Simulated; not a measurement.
# S_Cd (+2) in a 72-atom cell of CdS (P6_3mc)

How does the lattice of CdS (P6_3mc) respond to S_Cd at charge +2, and which states lie at the filling edge? The model is a cell of 72 host atoms with 1 Cd taken out and 1 S put in.

Method: plane-wave PAW DFT, r2SCAN; relaxation and single points of a defect supercell at fixed charge in a uniform background.

## (1) Starting point

The cell holds 72 atoms: 35 Cd and 37 S. Cell: a = 12.492 Å, b = 12.492 Å, c = 13.535 Å, α = 90.0°, β = 90.0°, γ = 120.0°. It derives from CdS (space group P6_3mc). Nearest the centre at fractional (0.444, 0.556, 0.500): S38 at 0.00 Å, S11 at 2.54 Å, S43 at 2.54 Å, S35 at 2.54 Å, S40 at 2.55 Å, Cd9 at 4.15 Å, Cd13 at 4.15 Å, Cd41 at 4.15 Å. The cell carries charge +2.

Coordinates:

```xyz
72
Lattice="12.4917 0.0000 0.0000 -6.2458 10.8181 0.0000 0.0000 0.0000 13.5350" Properties=species:S:1:pos:R:3 pbc="T T T"
Cd    2.0819    1.2020    3.3845
Cd    0.0000    2.4040    0.0007
S     2.0819    1.2020    5.9344
S     0.0000    2.4040    2.5506
Cd    2.0819    1.2020   10.1520
Cd    0.0000    2.4040    6.7682
S     2.0819    1.2020   12.7019
S     0.0000    2.4040    9.3181
Cd    0.0000    4.8080    3.3845
Cd   -2.0819    6.0101    0.0007
S     0.0000    4.8080    5.9344
S    -2.0819    6.0101    2.5506
Cd    0.0000    4.8080   10.1520
Cd   -2.0819    6.0101    6.7682
S     0.0000    4.8080   12.7019
S    -2.0819    6.0101    9.3181
Cd   -2.0819    8.4141    3.3845
Cd   -4.1639    9.6161    0.0007
S    -2.0819    8.4141    5.9344
S    -4.1639    9.6161    2.5506
Cd   -2.0819    8.4141   10.1520
Cd   -4.1639    9.6161    6.7682
S    -2.0819    8.4141   12.7019
S    -4.1639    9.6161    9.3181
Cd    6.2458    1.2020    3.3845
Cd    4.1639    2.4040    0.0007
S     6.2458    1.2020    5.9344
S     4.1639    2.4040    2.5506
Cd    6.2458    1.2020   10.1520
Cd    4.1639    2.4040    6.7682
S     6.2458    1.2020   12.7019
S     4.1639    2.4040    9.3181
Cd    4.1639    4.8080    3.3845
Cd    2.0819    6.0101    0.0007
S     4.1639    4.8080    5.9344
S     2.0819    6.0101    2.5506
Cd    4.1639    4.8080   10.1520
S     2.0819    6.0101    6.7682
S     4.1639    4.8080   12.7019
S     2.0819    6.0101    9.3181
Cd    2.0819    8.4141    3.3845
Cd    0.0000    9.6161    0.0007
S     2.0819    8.4141    5.9344
S     0.0000    9.6161    2.5506
Cd    2.0819    8.4141   10.1520
Cd    0.0000    9.6161    6.7682
S     2.0819    8.4141   12.7019
S     0.0000    9.6161    9.3181
Cd   10.4097    1.2020    3.3845
Cd    8.3278    2.4040    0.0007
S    10.4097    1.2020    5.9344
S     8.3278    2.4040    2.5506
Cd   10.4097    1.2020   10.1520
Cd    8.3278    2.4040    6.7682
S    10.4097    1.2020   12.7019
S     8.3278    2.4040    9.3181
Cd    8.3278    4.8080    3.3845
Cd    6.2458    6.0101    0.0007
S     8.3278    4.8080    5.9344
S     6.2458    6.0101    2.5506
Cd    8.3278    4.8080   10.1520
Cd    6.2458    6.0101    6.7682
S     8.3278    4.8080   12.7019
S     6.2458    6.0101    9.3181
Cd    6.2458    8.4141    3.3845
Cd    4.1639    9.6161    0.0007
S     6.2458    8.4141    5.9344
S     4.1639    9.6161    2.5506
Cd    6.2458    8.4141   10.1520
Cd    4.1639    9.6161    6.7682
S     6.2458    8.4141   12.7019
S     4.1639    9.6161    9.3181
```

Screening for the image-charge correction: ε∞ = (6.29, 6.29, 6.38), ε0 = (9.82, 9.82, 10.49), computed on the host (DFPT, PBEsol, on the r2SCAN cell), and a cell off the functional's own equilibrium shifts the ionic part.

The cell's shortest repeat is 12.5 Å.

## (2) Relaxing the atoms, r2SCAN

Each atom starts 0.05 Å or so off its site in a random direction: a symmetric start keeps its symmetry, and would miss off-centre moves and Jahn–Teller distortions. Forces are taken at one point at (¼, ¼, ¼). The cell holds 2 electrons fewer than the neutral one, with a uniform background that keeps it neutral on the whole.

File qp2.relax/input.yaml:

```yaml
crystal:
  lattice:
    - [4.16389211, -3.0e-08, 0.0]
    - [-2.08194603, 3.60603636, 0.0]
    - [0.0, 0.0, 6.76750658]
  atoms:
    - { symbol: Cd, position: [0.66666667, 0.33333333, 0.50010523] }
    - { symbol: Cd, position: [0.33333333, 0.66666667, 0.00010523] }
    - { symbol: S, position: [0.66666667, 0.33333333, 0.87689477] }
    - { symbol: S, position: [0.33333333, 0.66666667, 0.37689477] }
  supercell: [3, 3, 2]
  defects: [{ substitution: { at: 37, symbol: S } }]
total_charge: 2
basis:
  ecutwfc: 500
  xc_grid: 2
hamiltonian:
  xc: r2scan
  pseudopotentials: { kind: paw, paw: { folder: soft_1 } }
kpoints:
  mp_grid: { grid: [1, 1, 1], shift: [0.25, 0.25, 0.25] }
scf:
  occupations: { method: fixed }
  max_iter: 80
output:
  forces: true
  charged_corrections: { epsilon: [6.29, 6.29, 6.38], static_epsilon: [9.82, 9.82, 10.49] }
relax:
  f_tol: 0.02
  max_steps: 80
  random_displacement: { amplitude: 0.05, seed: 6067 }
checkpoint:
  write: "../qp2.relax.run"
  compress: false
  write_wavefunctions: true
  write_every: 100000
```

Started as:

```sh
dft run input.yaml --threads 6 --pin off --max-ram 37683MiB --backend cuda --events-out ev --progress --plain --runs-dir out
```

Numbers of over 12 decimals in the logs are rounded to 6 here.

Log:

```text
[... repeated set-up lines and file paths are left out, and long positions are rounded to six places ...]
Engine: dft, x86_64-unknown-linux-gnu
Pseudopotentials: kind: paw
Pseudopotential: Cd, paw, valence charge 20, recommended cutoff 500 eV (meta_gga), soft_1/Cd.paw
Pseudopotential: S, paw, valence charge 6, recommended cutoff 500 eV (meta_gga), soft_1/S.paw
Functional definition: r2SCAN
  parameter k0 = 0.174
  parameter k1 = 0.065
  parameter a1 = 4.9479
  exchange = r2scan_x(k0 = k0, k1 = k1, a1 = a1)
  correlation = r2scan_c
device memory: the entry about to start is reckoned to put 8.5 GiB on a device that reports 78.6 GiB free
GPU FFT provider: cuFFT
GPU libraries: cuBLAS 13.8.2, cuFFT 12.4.0, cuSOLVER 12.3.4
Crystal: 72 atoms, lattice volume = 1829.072 Å³
Basis set: ecut = 500 eV, 46549 PW (Γ), exchange–correlation on 192×192×200 points (8 copies of the dense FFT grid, shifted against one another)
Bands: 552, of which v1, the nominal top of the filled ones, is band 460 counted from 1 (459 counted from 0)
Symmetry: 1 space group operations
k-points: 1
Non-local potential: Cd, projectors of the file, l = 0: 3, l = 1: 2, l = 2: 2, l = 3: 1
Non-local potential: S, projectors of the file, l = 0: 2, l = 1: 2, l = 2: 1
PAW form: soft (Blöchl's): semilocal exchange-correlation on the pseudo side does not see the compensation charge
PAW frozen core: Cd, regenerated for the run's functional (the file was generated under x = pbe(κ = 0.804, μ = 0.219515), c = pbe(β = 0.066725))
PAW frozen core: S, regenerated for the run's functional (the file was generated under x = pbe(κ = 0.804, μ = 0.219515), c = pbe(β = 0.066725))
PAW one-centre angular grid: Cd, 590 points (default); XC on 160 Gauss nodes
PAW one-centre angular grid: S, 302 points (default); XC on 160 Gauss nodes
Initial density: superposition of atomic densities (chi_scale 0.1, normalization cell, long waves kept (reshape's long-wave potential 0.35 eV rms))
Initial wavefunctions: pseudopotential atomic-orbital guess
GPU buffer pool allocated for 921600 grid points (all kernels)
GPU transforms: local potential and band sums: pruned to the plane-wave sphere, on 96×96×100
Functional: x = r2scan, c = r2scan; τ floored in thin density (d = 2e-4 eV/Å³)
SCF iter   1: F=—  HF=-322981.137516 eV  |F-HF|=—  |Δ(HF+E_count)|=         —  Δρ=4.15e-2  dr2=6.16e1  dr2_τ=7.93e-1  ethr=3.10e-3  ⟨swp⟩=5.0  Hψ=1587  notcnv=0  defer=88
preconditioner: auto → Resta (q_TF=auto, 2.433 Å⁻¹)  ε∞=4.2  [insulator: Δε(μ)=1.382 eV  Ē_g=12.328 eV  n_scr=442 (ndim 8)  ℏωp=22.0 eV  f_vac=0.077  ε∞_Penn≈4.2]
SCF iter   2: F=—  HF=-322970.318327 eV  |F-HF|=—  |Δ(HF+E_count)|=    1.08e1  Δρ=1.72e-2  dr2=6.59e0  dr2_τ=6.57e-1  ethr=3.10e-3  ⟨swp⟩=4.0  Hψ=942  notcnv=0  defer=89
SCF iter   3: F=—  HF=-322970.329983 eV  |F-HF|=—  |Δ(HF+E_count)|=   1.17e-2  Δρ=7.86e-3  dr2=1.17e0  dr2_τ=5.78e-2  ethr=7.17e-4  ⟨swp⟩=3.0  Hψ=939  notcnv=0  defer=90
SCF iter   4: F=—  HF=-322970.462285 eV  |F-HF|=—  |Δ(HF+E_count)|=   1.32e-1  Δρ=2.43e-3  dr2=1.93e-1  dr2_τ=1.31e-2  ethr=1.27e-4  ⟨swp⟩=3.0  Hψ=937  notcnv=0  defer=90
SCF iter   5: F=—  HF=-322970.485040 eV  |F-HF|=—  |Δ(HF+E_count)|=   2.28e-2  Δρ=1.13e-3  dr2=6.14e-2  dr2_τ=2.77e-3  ethr=2.09e-5  ⟨swp⟩=4.0  Hψ=790  notcnv=0  defer=90
SCF iter   6: F=—  HF=-322970.488245 eV  |F-HF|=—  |Δ(HF+E_count)|=   3.21e-3  Δρ=4.14e-4  dr2=3.76e-3  dr2_τ=1.80e-4  ethr=6.67e-6  ⟨swp⟩=3.0  Hψ=786  notcnv=0  defer=90
SCF iter   7: F=—  HF=-322970.498032 eV  |F-HF|=—  |Δ(HF+E_count)|=   9.79e-3  Δρ=1.81e-4  dr2=1.71e-3  dr2_τ=7.15e-5  ethr=4.09e-7  ⟨swp⟩=2.0  Hψ=936  notcnv=0  defer=90
SCF iter   8: F=—  HF=-322970.497951 eV  |F-HF|=—  |Δ(HF+E_count)|=   8.09e-5  Δρ=5.97e-5  dr2=9.90e-5  dr2_τ=4.61e-6  ethr=1.86e-7  ⟨swp⟩=2.0  Hψ=783  notcnv=0  defer=90
SCF iter   9: F=—  HF=-322970.497980 eV  |F-HF|=—  |Δ(HF+E_count)|=   2.98e-5  Δρ=1.71e-5  dr2=1.19e-5  dr2_τ=4.88e-7  ethr=1.08e-8  ⟨swp⟩=2.0  Hψ=784  notcnv=0  defer=90
SCF iter  10: F=-322970.497982 eV  HF=-322970.497984 eV  |F-HF|=1.64e-6  |Δ(HF+E_count)|=   3.57e-6  Δρ=7.59e-6  dr2=2.67e-6  dr2_τ=1.14e-7  ethr=1.09e-9  ⟨swp⟩=4.0  Hψ=1595  notcnv=0
SCF 1 converged in 10 iterations: F = -322970.497982 eV  dr2 = 2.67e-6
  greatest PAW one-centre occupation: 1.002 electrons in one spin orbital (limit 2), on the Cd atom at site 8 (counted from 0), in its partial waves of l = 0
relax step   1: F+E_penalty+E_count = -322970.49798236 eV  Δ(F+E_penalty+E_count) = +0.000e0 eV  max|allowed force component| = 9.118e-1 eV/Å  Δτ_max = 0.0000 Å  (10 SCF iters, dr2 threshold 1.00e-5 eV, accepted)
[... the SCF cycles and remarks between the steps are left out from here to the last step ...]
relax step   2: F+E_penalty+E_count = -322971.67935805 eV  Δ(F+E_penalty+E_count) = -1.181e0 eV  max|allowed force component| = 4.341e-1 eV/Å  Δτ_max = 0.1654 Å  (7 SCF iters, dr2 threshold 5.20e-5 eV, accepted)
relax step   3: F+E_penalty+E_count = -322971.75785056 eV  Δ(F+E_penalty+E_count) = -7.849e-2 eV  max|allowed force component| = 6.039e-1 eV/Å  Δτ_max = 0.2000 Å  (8 SCF iters, dr2 threshold 1.18e-5 eV, accepted)
relax step   4: F+E_penalty+E_count = -322971.95149303 eV  Δ(F+E_penalty+E_count) = -1.936e-1 eV  max|allowed force component| = 5.021e-1 eV/Å  Δτ_max = 0.1141 Å  (6 SCF iters, dr2 threshold 8.27e-5 eV, accepted)
relax step   5: F+E_penalty+E_count = -322971.90864263 eV  Δ(F+E_penalty+E_count) = +4.285e-2 eV  max|allowed force component| = 1.765e0 eV/Å  Δτ_max = 0.1964 Å  (7 SCF iters, dr2 threshold 1.00e-4 eV, rejected (line search))
relax step   6: F+E_penalty+E_count = -322972.09533147 eV  Δ(F+E_penalty+E_count) = -1.438e-1 eV  max|allowed force component| = 3.483e-1 eV/Å  Δτ_max = 0.0982 Å  (9 SCF iters, accepted)
relax step   7: F+E_penalty+E_count = -322972.13306010 eV  Δ(F+E_penalty+E_count) = -3.773e-2 eV  max|allowed force component| = 1.192e-1 eV/Å  Δτ_max = 0.0943 Å  (6 SCF iters, dr2 threshold 5.84e-5 eV, accepted)
relax step   8: F+E_penalty+E_count = -322972.13812989 eV  Δ(F+E_penalty+E_count) = -5.070e-3 eV  max|allowed force component| = 7.910e-2 eV/Å  Δτ_max = 0.0185 Å  (6 SCF iters, dr2 threshold 1.66e-6 eV, accepted)
relax step   9: F+E_penalty+E_count = -322972.13955552 eV  Δ(F+E_penalty+E_count) = -1.426e-3 eV  max|allowed force component| = 1.209e-1 eV/Å  Δτ_max = 0.0811 Å  (8 SCF iters, dr2 threshold 7.33e-7 eV, accepted)
relax step  10: F+E_penalty+E_count = -322972.14338639 eV  Δ(F+E_penalty+E_count) = -3.831e-3 eV  max|allowed force component| = 3.227e-2 eV/Å  Δτ_max = 0.0345 Å  (6 SCF iters, dr2 threshold 6.44e-6 eV, accepted)
relax step  11: F+E_penalty+E_count = -322972.14422310 eV  Δ(F+E_penalty+E_count) = -8.367e-4 eV  max|allowed force component| = 6.739e-2 eV/Å  Δτ_max = 0.0472 Å  (8 SCF iters, accepted)
relax step  12: F+E_penalty+E_count = -322972.14583508 eV  Δ(F+E_penalty+E_count) = -1.612e-3 eV  max|allowed force component| = 2.689e-2 eV/Å  Δτ_max = 0.0144 Å  (7 SCF iters, accepted)
relax step  13: F+E_penalty+E_count = -322972.14639280 eV  Δ(F+E_penalty+E_count) = -5.577e-4 eV  max|allowed force component| = 2.097e-2 eV/Å  Δτ_max = 0.0124 Å  (7 SCF iters, accepted)
relax step  14: F+E_penalty+E_count = -322972.14705595 eV  Δ(F+E_penalty+E_count) = -6.632e-4 eV  max|allowed force component| = 2.831e-2 eV/Å  Δτ_max = 0.0247 Å  (7 SCF iters, accepted)
relax step  15: F+E_penalty+E_count = -322972.15154963 eV  Δ(F+E_penalty+E_count) = -4.494e-3 eV  max|allowed force component| = 8.181e-2 eV/Å  Δτ_max = 0.1375 Å  (8 SCF iters, dr2 threshold 4.88e-7 eV, accepted)
relax step  16: F+E_penalty+E_count = -322972.15694610 eV  Δ(F+E_penalty+E_count) = -5.396e-3 eV  max|allowed force component| = 5.695e-2 eV/Å  Δτ_max = 0.0311 Å  (5 SCF iters, dr2 threshold 6.69e-6 eV, accepted)
relax step  17: F+E_penalty+E_count = -322972.15487465 eV  Δ(F+E_penalty+E_count) = +2.071e-3 eV  max|allowed force component| = 8.705e-2 eV/Å  Δτ_max = 0.0784 Å  (7 SCF iters, dr2 threshold 1.57e-6 eV, rejected (line search))
relax step  18: F+E_penalty+E_count = -322972.15973863 eV  Δ(F+E_penalty+E_count) = -2.793e-3 eV  max|allowed force component| = 2.712e-2 eV/Å  Δτ_max = 0.0373 Å  (7 SCF iters, accepted)
SCF iter   1: F=—  HF=-322972.023187 eV  |F-HF|=—  |Δ(HF+E_count)|=         —  Δρ=8.06e-4  dr2=1.08e-2  dr2_τ=2.02e-1  ethr=1.59e-5  ⟨swp⟩=6.0  Hψ=1298  notcnv=0  defer=90
SCF iter   2: F=—  HF=-322972.135391 eV  |F-HF|=—  |Δ(HF+E_count)|=   1.12e-1  Δρ=3.39e-4  dr2=9.76e-4  dr2_τ=1.87e-4  ethr=1.18e-6  ⟨swp⟩=3.0  Hψ=1078  notcnv=0  defer=90
SCF iter   3: F=—  HF=-322972.146067 eV  |F-HF|=—  |Δ(HF+E_count)|=   1.07e-2  Δρ=1.78e-4  dr2=2.87e-4  dr2_τ=3.25e-5  ethr=1.06e-7  ⟨swp⟩=3.0  Hψ=926  notcnv=0  defer=90
SCF iter   4: F=—  HF=-322972.135608 eV  |F-HF|=—  |Δ(HF+E_count)|=   1.05e-2  Δρ=7.09e-5  dr2=6.77e-5  dr2_τ=3.50e-6  ethr=3.12e-8  ⟨swp⟩=2.0  Hψ=924  notcnv=0  defer=88
SCF iter   5: F=—  HF=-322972.160394 eV  |F-HF|=—  |Δ(HF+E_count)|=   2.48e-2  Δρ=2.05e-5  dr2=8.83e-6  dr2_τ=1.78e-7  ethr=7.36e-9  ⟨swp⟩=3.0  Hψ=925  notcnv=0  defer=88
SCF iter   6: F=—  HF=-322972.160394 eV  |F-HF|=—  |Δ(HF+E_count)|=   1.62e-7  Δρ=8.64e-6  dr2=1.68e-6  dr2_τ=2.00e-8  ethr=9.60e-10  ⟨swp⟩=2.0  Hψ=924  notcnv=0  defer=88
SCF iter   7: F=-322972.160394 eV  HF=-322972.160394 eV  |F-HF|=3.35e-8  |Δ(HF+E_count)|=   2.05e-7  Δρ=1.84e-6  dr2=9.51e-8  dr2_τ=1.50e-9  ethr=1.09e-11  ⟨swp⟩=4.0  Hψ=2226  notcnv=0
SCF 19 converged in 7 iterations: F = -322972.160394 eV  dr2 = 9.51e-8
relax step  19: F+E_penalty+E_count = -322972.16039361 eV  Δ(F+E_penalty+E_count) = -6.550e-4 eV  max|allowed force component| = 1.264e-2 eV/Å  Δτ_max = 0.0247 Å  (7 SCF iters, accepted)
NSCF: frozen V_eff on 1 k-points
the band table was solved once a step of the walk had ended and its energy, with any forces and stress, was formed, with the checks that follow a solve (2764 applications of the Hamiltonian). They found nothing against the state; [...]
iter 1 solved again at ethr=1.03e-11 eV; its pass at ethr=3.10e-3 eV (dr2=9.51e-8 eV) is discarded
SCF iter   1: F=—  HF=-322972.160394 eV  |F-HF|=—  |Δ(HF+E_count)|=         —  Δρ=1.84e-6  dr2=9.50e-8  dr2_τ=1.51e-9  ethr=1.03e-11  ⟨swp⟩=2.0  Hψ=1992  notcnv=0
SCF iter   2: F=-322972.160394 eV  HF=-322972.160394 eV  |F-HF|=4.25e-9  |Δ(HF+E_count)|=   1.16e-8  Δρ=1.06e-6  dr2=3.34e-8  dr2_τ=1.31e-9  ethr=1.03e-11  ⟨swp⟩=4.0  Hψ=1443  notcnv=0
SCF 20 converged in 2 iterations: F = -322972.160394 eV  dr2 = 3.34e-8
NSCF: frozen V_eff on 1 k-points
the band table was solved once a step of the walk had ended and its energy, with any forces and stress, was formed, with the checks that follow a solve (2015 applications of the Hamiltonian). They found nothing against the state; [...]
SCF converged after 2 iterations
Free energy (F): -322972.160394 eV
Harris-Foulkes:  -322972.160394 eV  (|F-HF|=4.25e-9)
Internal energy: -322972.160394 eV  (E = F + TS)
E sigma→0 (E₀):  -322972.160394 eV
Fermi energy:    6.224375 eV
--- Per-component energies (eV) ---
  E_band       = -19022.398767
  E_kinetic    = 19279.024377
  E_local      = -145237.429552  (includes V_loc(G=0)·N_el)
  E_nonlocal   = 5520.952797
  E_hartree    = 66115.910370
  E_xc         = -8278.769171
  E_vxc        = -10837.513173  (∫ρ·V_xc dr)
  E_paw        = -167095.319108  (= ΣΔE_a)
  E_vpaw       = -20654.495396  (= ΣTr[D̂ρ^β])
  E_aug_tail   = 0.000404  (compensation charges beyond the density's cutoff)
  E_vtau       = 675.242517  (kinetic-family band-sum trace: ∫τ·v_τ [+ j·A + Jᵃ·Aᵃ] dr)
  E_ewald      = -93252.702377
  E_core_change = -23.828135  (= ΣΔE_core)
  E_smearing   = -0.000000  (= −TS)
  E_closure    = -0.000000  (closes the sum)
  E_deformation_potential = 24.771447  (in the stress; not in F)
  Σ components = -322972.160394   (vs F -322972.160394, Δ=0.00e0)
--- Forces (eV/Å), atoms counted from 1 ---
  atom   1  Cd     0.00202766    -0.00132088     0.00528082
  atom   2  Cd    -0.00075079     0.00282754    -0.00142532
  [... 6 atoms left out ...]
  atom   9  Cd     0.00236679     0.00540588     0.00475927
  [... 1 atom left out ...]
  atom  11  S     -0.01011067     0.00352052     0.00397539
  [... 1 atom left out ...]
  atom  13  Cd    -0.00065833    -0.00041147     0.00396462
  [... 21 atoms left out ...]
  atom  35  S     -0.00508165    -0.00682851    -0.00172248
  [... 1 atom left out ...]
  atom  37  Cd     0.00022951    -0.00014137     0.00425096
  atom  38  S      0.01115379    -0.00484561    -0.00146961
  [... 1 atom left out ...]
  atom  40  S     -0.00134024     0.00472832     0.00000668
  atom  41  Cd    -0.00181888    -0.00038471     0.00467652
  [... 1 atom left out ...]
  atom  43  S      0.00147301     0.00727326     0.00481947
  [... 1 atom left out ...]
  atom  45  Cd    -0.00095169    -0.00367751    -0.00065744
  [... 27 atoms left out ...]
  max |Σ_I F_I| component: 1.07e-2 eV/Å
--- Charged-cell corrections in eV (Makov–Payne, q = +2.000 e, ε = [9.820, 9.820, 10.490]) ---
  F (periodic)     = -322972.160394  (uncorrected; the corrections below are reported, never added to it)
  E_corr1          = +0.667777  (monopole, q²α_M/2ε̄L, of the cell on which ε is isotropic)
  F Makov-Payne    = -322971.492617  (F + E_corr1; no measured alignment; for a localised charge, not one spread in a band: unchecked)
  no potential alignment in this run, which stands beside a crystal: run the host's input off dft write-host-input, and read the two finished runs by dft place-levels (neither reads a slab, a wire or a sheet, whose cell leaves a vacuum)
--- Band table (eV) ---
  k-point 0: bands = ["-98.1452", "-98.1427", "-98.0967", "-98.0947", [... 544 left out ...] "13.6503", "13.6747", "13.6879", "13.7072"]
--- Relaxed structure (19 steps of the walk, 17 accepted, 0 SCFs on fresh bases) ---
  F+E_penalty+E_count = -322972.16039361 eV   max|allowed force component| = 1.264e-2 eV/Å
  atoms:
    - { symbol: Cd, position: [0.226210, 0.111125, 0.247888] }
    - { symbol: Cd, position: [0.110597, 0.223254, 0.002382] }
    [... 6 atoms left out ...]
    - { symbol: Cd, position: [0.231411, 0.447260, 0.237677] }
    [... 1 atom left out ...]
    - { symbol: S, position: [0.251837, 0.473768, 0.455380] }
    [... 1 atom left out ...]
    - { symbol: Cd, position: [0.207531, 0.441564, 0.752534] }
    [... 21 atoms left out ...]
    - { symbol: S, position: [0.566819, 0.433145, 0.434097] }
    [... 1 atom left out ...]
    - { symbol: Cd, position: [0.558399, 0.440927, 0.739612] }
    - { symbol: S, position: [0.434884, 0.564516, 0.507715] }
    [... 1 atom left out ...]
    - { symbol: S, position: [0.434579, 0.564643, 0.670468] }
    - { symbol: Cd, position: [0.551985, 0.767718, 0.237006] }
    [... 1 atom left out ...]
    - { symbol: S, position: [0.525363, 0.747303, 0.455341] }
    [... 1 atom left out ...]
    - { symbol: Cd, position: [0.558037, 0.792040, 0.752654] }
    [... 27 atoms left out ...]
```

The job ended after 34 s (1 × NVIDIA H100 80GB HBM3 with 6 threads of AMD EPYC 7R13 (Zen 3), shared host; peak memory 3 GiB).

Step by step:

```tsv
step	energy less that of the first step (eV)	largest force component (eV/Å)
1	0.0000	0.9118
2	-1.1814	0.4341
3	-1.2599	0.6039
4	-1.4535	0.5021
5	-1.4107	1.7646
6	-1.5973	0.3483
7	-1.6351	0.1192
8	-1.6401	0.0791
9	-1.6416	0.1209
10	-1.6454	0.0323
11	-1.6462	0.0674
12	-1.6479	0.0269
13	-1.6484	0.0210
14	-1.6491	0.0283
15	-1.6536	0.0818
16	-1.6590	0.0569
17	-1.6569	0.0871
18	-1.6618	0.0271
19	-1.6624	0.0126
```

Relaxation steps 5, 17 were tried and not accepted.

The atoms that moved most (Å, from the sites as typed, ahead of the random displacement, the mean shift of all atoms taken out):

```tsv
atom	dx	dy	dz	length
S43	-0.188	-0.325	0.222	0.436
S11	0.186	0.322	0.223	0.433
S40	-0.181	0.103	-0.250	0.325
S35	0.210	-0.118	-0.065	0.249
Cd46	-0.205	0.028	0.119	0.238
Cd14	-0.124	0.165	0.118	0.238
S38	-0.176	0.102	0.097	0.226
Cd33	0.191	-0.110	0.006	0.220
```

The largest force component ends at 0.0126 eV/Å, within the tolerance of 0.02 eV/Å. The energy fell by 1.66 eV, counted from the randomly displaced start.

Neighbours of S38 at the end:

```tsv
atom	distance (Å)
S43	2.101
S11	2.103
S40	2.203
S35	3.018
Cd14	4.112
Cd46	4.115
Cd37	4.123
Cd13	4.128
Cd45	4.131
```

Among the atoms that came to bonding distance: S11–S38 2.10 Å (from 2.54); S40–S38 2.20 Å (from 2.55); S43–S38 2.10 Å (from 2.54).

(Part 1 of 2 ends here.)

[Logs are printed without paths, hosts, clocks, repeated set-up lines and the standing remarks that a program may print on its own settings, such as how far it seeks lower states.]

[Hosts, paths, dates, database ids (printed as entryN), source tags and the programs' standing remarks are cut or masked in the printed files.]

[A defect's name tells the site on which it was built; relaxed atoms can leave that site.]

[For some hosts the program warned that the k-mesh of the response run may be too coarse for force constants and the static dielectric constant; such warnings are not shown here.]
